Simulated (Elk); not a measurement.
# Dielectric function and optical constants of CdI2

Aim: the dielectric function of CdI2, and the optical constants that follow from it. The cell comes from an older database entry, whose edges can differ from later determinations, mostly by under a per cent.

Method: DFT, PBE, all-electron APW+lo, Dirac cores, scalar-relativistic bands, independent-particle optical response without local fields, in Elk 11.2.3 (patched build).

**1. The structure**

It takes space group P-3m1 (No. 164, trigonal). The conventional cell has a = 4.244 Å, b = 4.244 Å, c = 6.859 Å, α = 90.00°, β = 90.00°, γ = 120.00°. Nearest to I lie 3 Cd at 2.99 Å. Nearest to Cd lie 6 I at 2.99 Å. Farther neighbours and most contacts between anions are not listed.

**2. Ground state**

First the ground state: is it a metal or has it a gap?

This step: DFT, PBE, all-electron APW+lo, Dirac cores, scalar-relativistic bands, ground state (Elk 11.2.3 (patched build)).

elk.in reads:

```
tasks
  0
  120

xctype
  20

nempty
  14

lorbcnd
  .true.

rgkmax
  7.0

swidth
  0.0018375

maxscl
  100

epsengy
  1e-05

sppath
  './'

avec
  8.019997672954 0.000000000000 0.000000000000
  -4.009998836477 6.945521723070 0.000000000000
  0.000000000000 0.000000000000 12.961631488808

atoms
  2
  'I.in'
  2
  0.666666666667 0.333333333333 0.750800000000   0.000 0.000 0.000
  0.333333333333 0.666666666667 0.249200000000   0.000 0.000 0.000
  'Cd.in'
  1
  0.000000000000 0.000000000000 0.000000000000   0.000 0.000 0.000

ngridk
  9 9 5
```

Run with:

```bash
$ OMP_NUM_THREADS=4 elk
```

Numbers of over 12 decimals in the logs are rounded to 6 here.

Output:

```text
┌─────────────────────────┐
│ Elk code version 11.2.3 │
└─────────────────────────┘

All units are atomic (Hartree, Bohr, etc.)

┌─────────────────────────────────────────────────┐
│ Ground-state run starting from atomic densities │
└─────────────────────────────────────────────────┘

Lattice vectors :
   8.019997673       0.000000000       0.000000000
  -4.009998836       6.945521723       0.000000000
   0.000000000       0.000000000       12.96163149

Reciprocal lattice vectors :
  0.7834397918      0.4523191747      -0.000000000
   0.000000000      0.9046383494       0.000000000
   0.000000000      -0.000000000      0.4847526573

Unit cell volume      :    722.0026409
Brillouin zone volume :   0.3435585957

Muffin-tin inner radius fraction :   0.1000000000E-01

Nuclei treated as point charges

Species : 1 (I)
 parameters loaded from : I.in
 name : iodine
 nuclear charge    :   -53.00000000
 electronic charge :    53.00000000
 atomic mass :    231332.6972
 muffin-tin radius :    2.600000000
 number of radial points in muffin-tin :   1193
 inner part over the whole radius :   0.9964907323E-02
 number on inner part of muffin-tin    :    851
 approximate nuclear radius :   0.9002358621E-04
 number of mesh points to nuclear radius :    431
 atomic positions (lattice), magnetic fields (Cartesian) :
  1 :  -0.33333333  0.33333333 -0.24920000    0.00000000  0.00000000  0.00000000
  2 :   0.33333333 -0.33333333  0.24920000    0.00000000  0.00000000  0.00000000

Species : 2 (Cd)
 parameters loaded from : Cd.in
 name : cadmium
 nuclear charge    :   -48.00000000
 electronic charge :    48.00000000
 atomic mass :    204912.7176
 muffin-tin radius :    2.600000000
 number of radial points in muffin-tin :   1193
 inner part over the whole radius :   0.9972693929E-02
 number on inner part of muffin-tin    :    850
 approximate nuclear radius :   0.8708852602E-04
 number of mesh points to nuclear radius :    426
 atomic positions (lattice), magnetic fields (Cartesian) :
  1 :   0.00000000  0.00000000  0.00000000    0.00000000  0.00000000  0.00000000

Total number of atoms per unit cell :    3
Total muffin-tin volume :    220.8665299
 ratio of muffin-tin to unit cell volume :   0.3059082023

Spin treatment :
 spin-unpolarised

Number of Bravais lattice symmetries :   24
Number of crystal symmetries         :   12
Crystal has inversion symmetry
Real symmetric eigensolver will be used

k-point grid :      9     9     5
k-point offset :    0.000000000       0.000000000       0.000000000
k-point set is reduced with full crystal symmetry group
Total number of k-points :       50

Muffin-tin radius times maximum |G+k| :    7.000000000
 using average radius
Maximum |G+k| for APW functions       :    2.692307692
Maximum (1/2)|G+k|²                   :    3.624260355
Maximum |G| for potential and density :    12.00000000
Constant for pseudocharge density :    8
 order of it for each species :   15  15
 order of it for pair densities of each species (exact exchange by exxq0 0: 15) :   10  10
Radial integration step length :    1

G-vector grid sizes :     32    32    50
Number of G-vectors :    21109

Maximum angular momentum used for
 APW functions            :    8
 outer part of muffin-tin :    6
 inner part of muffin-tin :    2

Total nuclear charge    :   -154.0000000
Total core charge       :    102.0000000
Total valence charge    :    52.00000000
Total excess charge     :    0.000000000
Total electronic charge :    154.0000000

Effective Wigner radius, rₛ :    1.038268836

Number of empty states         :     42
Total number of valence states :     69
Total number of core states    :    102

Conduction state local-orbitals added automatically
Third-order local-orbitals added for an l without core states : F
Total number of local-orbitals :    194

Exchange-correlation functional :     20     0     0
 Perdew-Burke-Ernzerhof, Phys. Rev. Lett. 77, 3865 (1996)
 gradient requirement :    1
 generalised gradient approximation (GGA)

Smearing type :    3
 Fermi-Dirac
Smearing width :   0.1837500000E-02
Effective electronic temperature (K) :    580.2366081

Mixing type :    3
 Broyden mixing, J. Phys. A: Math. Gen. 17, L317 (1984)

Kohn-Sham potential initialised from atomic data

┌──────────────────────────────┐
│ Self-consistent loop started │
└──────────────────────────────┘

┌─────────────────┐
│ Loop number : 1 │
└─────────────────┘

Energies :
 Fermi                       :     0.11699638680467E-01
 sum of occupied eigenvalues :     -12057.929003711
 electron kinetic            :      20957.614310862
 core electron kinetic       :      20393.958046417
 Coulomb                     :     -40274.525222314
 Coulomb potential           :     -32327.976144285
 nuclear-nuclear             :     -1707.8217262432
 electron-nuclear            :     -44835.762127882
 Hartree                     :      6269.0586318109
 Madelung                    :     -24110.537150172
 xc potential                :     -687.56717028802
 exchange                    :     -509.72911117637
 correlation                 :     -8.305954
 electron entropic           :    -0.42374818026566E-11
 total energy                :     -19834.945976277

Density of states at Fermi energy :   0.5452287412E-07
 (states/Hartree/unit cell)

Estimated indirect band gap :   0.9706370059E-01
 from k-point 14 to k-point 37
Estimated direct band gap   :   0.1053570828
 at k-point 1

Charges :
 core                        :    102.0000000
 valence                     :    52.00000000
 interstitial                :    5.742819294
 muffin-tins (core leakage)
  species : 1 (I)
   atom 1                    :    50.96139960     (  0.2007598839E-03)
   atom 2                    :    50.96139960     (  0.2007598839E-03)
  species : 2 (Cd)
   atom 1                    :    46.33438151     (  0.2507295284E-03)
 total in muffin-tins        :    148.2571807
 total calculated charge     :    153.9988241
 total charge                :    154.0000000
 error                       :   0.1175852150E-02

┌─────────────────┐
│ Loop number : 2 │
└─────────────────┘

Energies :
 Fermi                       :     0.12671182263053E-01
 sum of occupied eigenvalues :     -12057.821975144
 electron kinetic            :      20957.440087419
 core electron kinetic       :      20393.801370727
 Coulomb                     :     -40274.549435264
 Coulomb potential           :     -32327.892884667
 nuclear-nuclear             :     -1707.8217262432
 electron-nuclear            :     -44835.891547470
 Hartree                     :      6269.1638384495
 Madelung                    :     -24110.602992931
 xc potential                :     -687.36917789599
 exchange                    :     -509.73165469915
 correlation                 :     -8.306035
 electron entropic           :    -0.42379327964047E-11
 total energy                :     -19835.147037415

Density of states at Fermi energy :   0.5451737844E-07
 (states/Hartree/unit cell)

Estimated indirect band gap :   0.9684530954E-01
 from k-point 14 to k-point 37
Estimated direct band gap   :   0.1051833244
 at k-point 1

Charges :
 core                        :    102.0000000
 valence                     :    52.00000000
 interstitial                :    5.741588243
 muffin-tins (core leakage)
  species : 1 (I)
   atom 1                    :    50.96020672     (  0.2007699659E-03)
   atom 2                    :    50.96020672     (  0.2007699659E-03)
  species : 2 (Cd)
   atom 1                    :    46.33799831     (  0.2504855118E-03)
 total in muffin-tins        :    148.2584118
 total calculated charge     :    153.9988245
 total charge                :    154.0000000
 error                       :   0.1175474255E-02

RMS change in Kohn-Sham potential (target) :   0.1283138455     (  0.1000000000E-05)
Absolute change in total energy (target)   :   0.2010611382     (  0.1000000000E-04)

[... 13 loops left out ...]

┌──────────────────┐
│ Loop number : 16 │
└──────────────────┘

Energies :
 Fermi                       :     0.124885
 sum of occupied eigenvalues :     -12041.882398259
 electron kinetic            :      20958.331017793
 core electron kinetic       :      20392.817644220
 Coulomb                     :     -40274.409133601
 Coulomb potential           :     -32323.933692280
 nuclear-nuclear             :     -1707.8217262432
 electron-nuclear            :     -44839.361724064
 Hartree                     :      6272.7743167064
 Madelung                    :     -24112.442287461
 xc potential                :     -676.27972377243
 exchange                    :     -509.81474644910
 correlation                 :     -8.308608
 electron entropic           :    -0.43040491497354E-11
 total energy                :     -19834.201469762

Density of states at Fermi energy :   0.5476053340E-07
 (states/Hartree/unit cell)

Estimated indirect band gap :   0.8612270822E-01
 from k-point 14 to k-point 37
Estimated direct band gap   :   0.9641487138E-01
 at k-point 1

Charges :
 core                        :    102.0000000
 valence                     :    52.00000000
 interstitial                :    5.637213484
 muffin-tins (core leakage)
  species : 1 (I)
   atom 1                    :    50.93394433     (  0.2001781203E-03)
   atom 2                    :    50.93394433     (  0.2001781203E-03)
  species : 2 (Cd)
   atom 1                    :    46.49489786     (  0.2412638880E-03)
 total in muffin-tins        :    148.3627865
 total calculated charge     :    153.9988525
 total charge                :    154.0000000
 error                       :   0.1147453300E-02

RMS change in Kohn-Sham potential (target) :   0.4869582538E-07 (  0.1000000000E-05)
Absolute change in total energy (target)   :   0.7769838703E-05 (  0.1000000000E-04)

Convergence targets achieved

┌──────────────────┐
│ Loop number : 17 │
└──────────────────┘

Energies :
 Fermi                       :     0.124885
 sum of occupied eigenvalues :     -12041.882396331
 electron kinetic            :      20958.331021646
 core electron kinetic       :      20392.817647541
 Coulomb                     :     -40274.409134648
 Coulomb potential           :     -32323.933692161
 nuclear-nuclear             :     -1707.8217262432
 electron-nuclear            :     -44839.361725704
 Hartree                     :      6272.7743172991
 Madelung                    :     -24112.442288568
 xc potential                :     -676.27972581627
 exchange                    :     -509.81474645448
 correlation                 :     -8.308608
 electron entropic           :    -0.43040495042943E-11
 total energy                :     -19834.201466965

Density of states at Fermi energy :   0.5476054090E-07
 (states/Hartree/unit cell)

Estimated indirect band gap :   0.8612268932E-01
 from k-point 14 to k-point 37
Estimated direct band gap   :   0.9641483859E-01
 at k-point 1

Charges :
 core                        :    102.0000000
 valence                     :    52.00000000
 interstitial                :    5.637213408
 muffin-tins (core leakage)
  species : 1 (I)
   atom 1                    :    50.93394434     (  0.2001781216E-03)
   atom 2                    :    50.93394434     (  0.2001781216E-03)
  species : 2 (Cd)
   atom 1                    :    46.49489792     (  0.2412638869E-03)
 total in muffin-tins        :    148.3627866
 total calculated charge     :    153.9988525
 total charge                :    154.0000000
 error                       :   0.1147453323E-02

┌──────────────────────────────┐
│ Self-consistent loop stopped │
└──────────────────────────────┘

Warning : core states of species 1 leak from the muffin-tin :   0.2001781216E-03

Warning : core states of species 2 leak from the muffin-tin :   0.2412638869E-03

Wrote STATE.OUT
```

Wall time 28 s (4 threads of Arm Neoverse V1, shared host); peak memory 0.15 GiB.

This step gave:

- total energy: -19834 Ha
- Fermi energy: 3.398 eV
- DOS at the Fermi level: 2.01e-9 states/eV/cell
- gap on the k-mesh: 2.344 eV
- direct gap on the mesh: 2.624 eV

There is a gap, 2.34 eV on this mesh (points off the mesh can give less), so no carriers' term is needed.

**3. Independent particles**

The spectrum is a sum over vertical transitions between filled and empty bands at the fixed density, so many empty bands are needed.

This step: DFT, PBE, all-electron APW+lo, Dirac cores, scalar-relativistic bands, independent-particle optical response without local fields (Elk 11.2.3 (patched build)).

elk.in: that of step 2 with these lines changed.

```diff
@@ -1,4 +1,7 @@
 tasks
-  0
-  120
+  121
+
+optcomp
+  1 1
+  3 3
 
@@ -17,9 +20,7 @@
 swidth
-  0.0018375
+  0.0036749
 
-maxscl
-  100
-
-epsengy
-  1e-05
+wplot
+  400 100 0
+  0.0 0.80849
```

Run with:

```bash
$ OMP_NUM_THREADS=4 elk
```

Output:

```text
┌─────────────────────────────────┐
│ Elk code version 11.2.3 started │
└─────────────────────────────────┘

Info(readinput): the functional depends on the density's gradient
 muffin-tin radial points multiplied by    2.00000
 (not where nrmtscf is given)

┌────────────────────┐
│ Current task : 121 │
└────────────────────┘

Info(dielectric):
 dielectric tensor written to EPSILON_ij.OUT
 optical conductivity written to SIGMA_ij.OUT
 for components
  i = 1, j = 1
  i = 3, j = 3

┌──────────────────┐
│ Elk code stopped │
└──────────────────┘
```

Wall time 3.5 s (4 threads); peak memory 0.05 GiB.

Numbers from this step:

- electronic dielectric constant ε∞, mean over x, y and z (by symmetry where fewer were run): 5.951
- main peak of Im epsilon, first axis: 5.823 eV
- centre of weight of the strongest loss peak in the window: 17.26 eV

The Im ε has structure finer than the step of the table below, so its rows give means over 0.5 eV, whole bins alone (the curve runs from 0 to 21.9 eV). Peaks (eV: height): E ∥ x 3.91: 8.90, 5.17: 8.99, 5.83: 10.4; E ∥ z 3.52: 5.97, 5.61: 10.8, 6.66: 9.23, 8.20: 4.66.

Values under the direct gap are tails of Lorentzian lines. Im ε against photon energy; means over each step:

```tsv
photon energy (eV)	E ∥ x	E ∥ z
0.5	0.0203	0.0200
1.0	0.0446	0.0445
1.5	0.0797	0.0818
2.0	0.146	0.162
2.5	0.463	0.624
3.0	1.77	3.15
3.5	4.60	4.84
4.0	7.86	4.50
4.5	7.24	4.38
5.0	6.92	4.53
5.5	7.89	9.03
6.0	7.83	8.54
6.5	6.19	8.22
7.0	5.31	7.24
7.5	5.05	4.61
8.0	5.12	3.97
8.5	3.74	4.31
9.0	2.95	3.13
9.5	2.81	2.64
10.0	2.10	2.04
10.5	1.77	1.71
11.0	1.47	1.66
11.5	1.22	1.38
12.0	1.16	1.02
12.5	1.13	1.09
13.0	1.08	1.12
13.5	0.993	1.02
14.0	1.10	0.942
14.5	0.861	0.910
15.0	0.571	0.711
15.5	0.553	0.494
16.0	0.476	0.468
16.5	0.516	0.490
17.0	0.481	0.466
17.5	0.411	0.428
18.0	0.428	0.422
18.5	0.452	0.416
19.0	0.374	0.396
19.5	0.347	0.358
20.0	0.336	0.327
20.5	0.301	0.352
21.0	0.280	0.317
21.5	0.290	0.308
```

Table of Re ε by photon energy:

```tsv
photon energy (eV)	E ∥ x	E ∥ z
0.0	6.01	5.83
0.5	6.06	5.88
1.0	6.22	6.03
1.5	6.52	6.34
2.0	7.05	6.89
2.5	8.11	8.14
3.0	9.24	9.37
3.5	10.5	7.07
4.0	6.57	5.77
4.5	4.92	6.36
5.0	6.40	7.12
5.5	3.78	7.61
6.0	-1.12	0.976
6.5	0.498	2.29
7.0	-0.274	-1.36
7.5	0.0669	-1.10
8.0	-0.0942	0.0129
8.5	-1.87	-1.14
9.0	-1.39	-1.24
9.5	-1.26	-1.77
10.0	-1.30	-1.01
10.5	-0.996	-0.937
11.0	-0.702	-0.531
11.5	-0.577	-0.695
12.0	-0.450	-0.461
12.5	-0.341	-0.243
13.0	-0.282	-0.272
13.5	-0.113	-0.121
14.0	-0.148	-0.210
14.5	-0.356	-0.204
15.0	-0.229	-0.250
15.5	-2.4e-4	-0.0381
16.0	0.0213	0.0183
16.5	0.210	0.198
17.0	0.116	0.175
17.5	0.223	0.211
18.0	0.276	0.281
18.5	0.270	0.292
19.0	0.279	0.330
19.5	0.335	0.311
20.0	0.355	0.386
20.5	0.395	0.424
21.0	0.428	0.401
21.5	0.432	0.370
```

Table of refractive index n and extinction k by photon energy:

```tsv
photon energy (eV)	n, E ∥ x	k, E ∥ x	n, E ∥ z	k, E ∥ z
0	2.45	0	2.41	0
1	2.49	0.00886	2.46	0.00896
2	2.65	0.0267	2.63	0.0295
3	3.05	0.275	3.13	0.637
4	2.94	1.45	2.57	0.903
5	2.81	1.23	2.78	0.772
6	1.80	2.08	2.28	2.06
7	1.55	1.64	1.75	2.10
8	1.62	1.65	1.42	1.42
9	1.00	1.55	1.06	1.53
10	0.764	1.37	0.784	1.28
11	0.656	1.06	0.786	1.07
12	0.637	0.925	0.584	0.895
13	0.658	0.846	0.676	0.853
14	0.723	0.818	0.614	0.766
15	0.425	0.640	0.502	0.709
16	0.488	0.466	0.479	0.460
17	0.556	0.439	0.575	0.394
18	0.625	0.339	0.625	0.331
19	0.608	0.301	0.644	0.290
20	0.655	0.272	0.669	0.249
21	0.682	0.192	0.667	0.211
```

The loss function −Im 1/ε at q → 0 has structure finer than the step of the table below, so its rows give means over 0.5 eV, whole bins alone (the curve runs from 0 to 21.9 eV). Peaks (eV: height): E ∥ x 16.06: 2.27, 17.16: 2.08, 18.92: 1.78; E ∥ z 15.51: 2.13, 16.06: 2.29, 16.94: 1.98, 21.51: 1.34.

Values under the direct gap are tails of Lorentzian lines. The loss function −Im 1/ε at q → 0 by energy loss; means over each step:

```tsv
energy loss (eV)	E ∥ x	E ∥ z
0.5	5.5e-4	5.8e-4
1.0	0.00115	0.00121
1.5	0.00186	0.00202
2.0	0.00290	0.00334
2.5	0.00658	0.00905
3.0	0.0192	0.0357
3.5	0.0347	0.0670
4.0	0.0694	0.0825
4.5	0.0995	0.0799
5.0	0.0895	0.0670
5.5	0.104	0.0680
6.0	0.132	0.115
6.5	0.160	0.115
7.0	0.189	0.132
7.5	0.197	0.192
8.0	0.192	0.249
8.5	0.218	0.211
9.0	0.291	0.267
9.5	0.295	0.280
10.0	0.357	0.382
10.5	0.425	0.450
11.0	0.527	0.512
11.5	0.653	0.546
12.0	0.774	0.793
12.5	0.840	0.888
13.0	0.879	0.845
13.5	0.995	0.960
14.0	0.874	1.01
14.5	1.01	1.05
15.0	1.55	1.23
15.5	1.81	1.94
16.0	2.06	2.11
16.5	1.74	1.82
17.0	1.93	1.90
17.5	1.85	1.80
18.0	1.59	1.63
18.5	1.60	1.58
19.0	1.70	1.49
19.5	1.48	1.52
20.0	1.40	1.25
20.5	1.24	1.16
21.0	1.07	1.18
21.5	1.05	1.16
```

The reflectivity at normal incidence has structure finer than the step of the table below, so its rows give means over 1 eV, whole bins alone (the curve runs from 0 to 21.9 eV). Peaks (eV: height): E ∥ x 3.9: 34.6, 5.2: 34.6, 5.9: 42.4, 6.8: 35.5, 8.4: 43.0, 9.7: 40.5, 11.3: 36.2; E ∥ z 6.0: 39.2, 7.2: 44.8, 7.6: 41.4, 8.7: 43.4, 9.5: 42.9, 11.7: 38.4, 15.2: 32.1.

Table of reflectivity at normal incidence by photon energy; means over each step:

```tsv
photon energy (eV)	E ∥ x (%)	E ∥ z (%)
1	18.3	17.8
2	20.7	20.4
3	26.4	26.3
4	32.0	24.1
5	29.9	26.8
6	35.0	35.4
7	32.3	41.0
8	35.9	33.8
9	36.3	38.3
10	37.5	37.7
11	34.5	32.2
12	26.6	29.7
13	23.1	22.7
14	22.6	22.3
15	26.9	27.0
16	17.1	17.6
17	13.2	12.5
18	9.05	9.25
19	8.81	7.94
20	6.66	6.01
21	5.07	5.44
```

From ε follow the optical constants at some laser and lamp lines:

```tsv
wavelength (nm)	n x	k x	R (%) x	1/α x	n z	k z	R (%) z	1/α z
1550	2.48	0.007	18.1	18 µm	2.44	0.007	17.5	18 µm
800	2.56	0.016	19.2	3.9 µm	2.53	0.017	18.7	3.8 µm
633	2.64	0.025	20.4	2.0 µm	2.61	0.028	19.9	1.8 µm
532	2.76	0.043	22.0	980 nm	2.75	0.054	21.8	788 nm
365	3.26	0.545	29.4	53 nm	3.03	0.817	28.3	36 nm
308	2.89	1.437	32.7	17 nm	2.56	0.899	24.1	27 nm
193	1.93	1.655	31.8	9.3 nm	2.37	1.660	32.8	9.2 nm
```

Below the direct gap, k and the depth come from the tails of the Lorentzian lines, not from transitions.

Rows near the edge hang on the gap, which this functional as a rule makes too small, and phonon-assisted absorption is left out.

At 1064 nm the birefringence n(z) − n(x) is -0.037: the crystal is uniaxial negative at this level.

**4. Outcome**

```yaml
electronic_dielectric_constant_eps_infinity_mean_over_x_y_and_z_by_symmetry_where_fewer_were_run_independent_particles: 5.95
main_peak_of_im_epsilon_first_axis: 5.82 eV
centre_of_weight_of_the_strongest_loss_peak_in_the_window_first_axis: 17.3 eV
```

**Reading.** At this level (PBE, independent particles) CdI2 has a mean ε∞ = 5.95 and n = 2.48 at 1550 nm (E ∥ x), and Im ε peaks at 5.8 eV (E ∥ x). On the mesh the gap is 2.34 eV and the least direct gap 2.62 eV, so on this mesh the band edges lie at different points. Distinct maxima of Im ε, read by a parabola through the highest points, lie at 3.93 eV (9.0), 5.14 eV (9.1), 5.51 eV (8.4) and 5.82 eV (10) for E ∥ x. The static values by axis are 6.01 (x), 5.83 (z). At 1064 nm the birefringence n(z) − n(x) is -0.037: the crystal is uniaxial negative at this level. Excitons and phonon-assisted transitions are missing, and so are local fields; PBE gaps are as a rule too small, which pulls the onset down and ε∞ up. Spin-orbit coupling is left out although heavy atoms are present. The sum runs over mesh points, so small or evenly spaced maxima can still be ripples of the mesh. Besides steps told in other documents, this task had 2 steps that ran out of time; those not told in a step above aren't shown.

[Machine, clock and banner lines and Python warnings are left out of the logs.]

[Logs are printed without paths, hosts, clocks, repeated set-up lines and the standing remarks that a program may print on its own settings, such as how far it seeks lower states.]

[Hosts, paths, dates, database ids (printed as entryN), source tags and the programs' standing remarks are cut or masked in the printed files.]
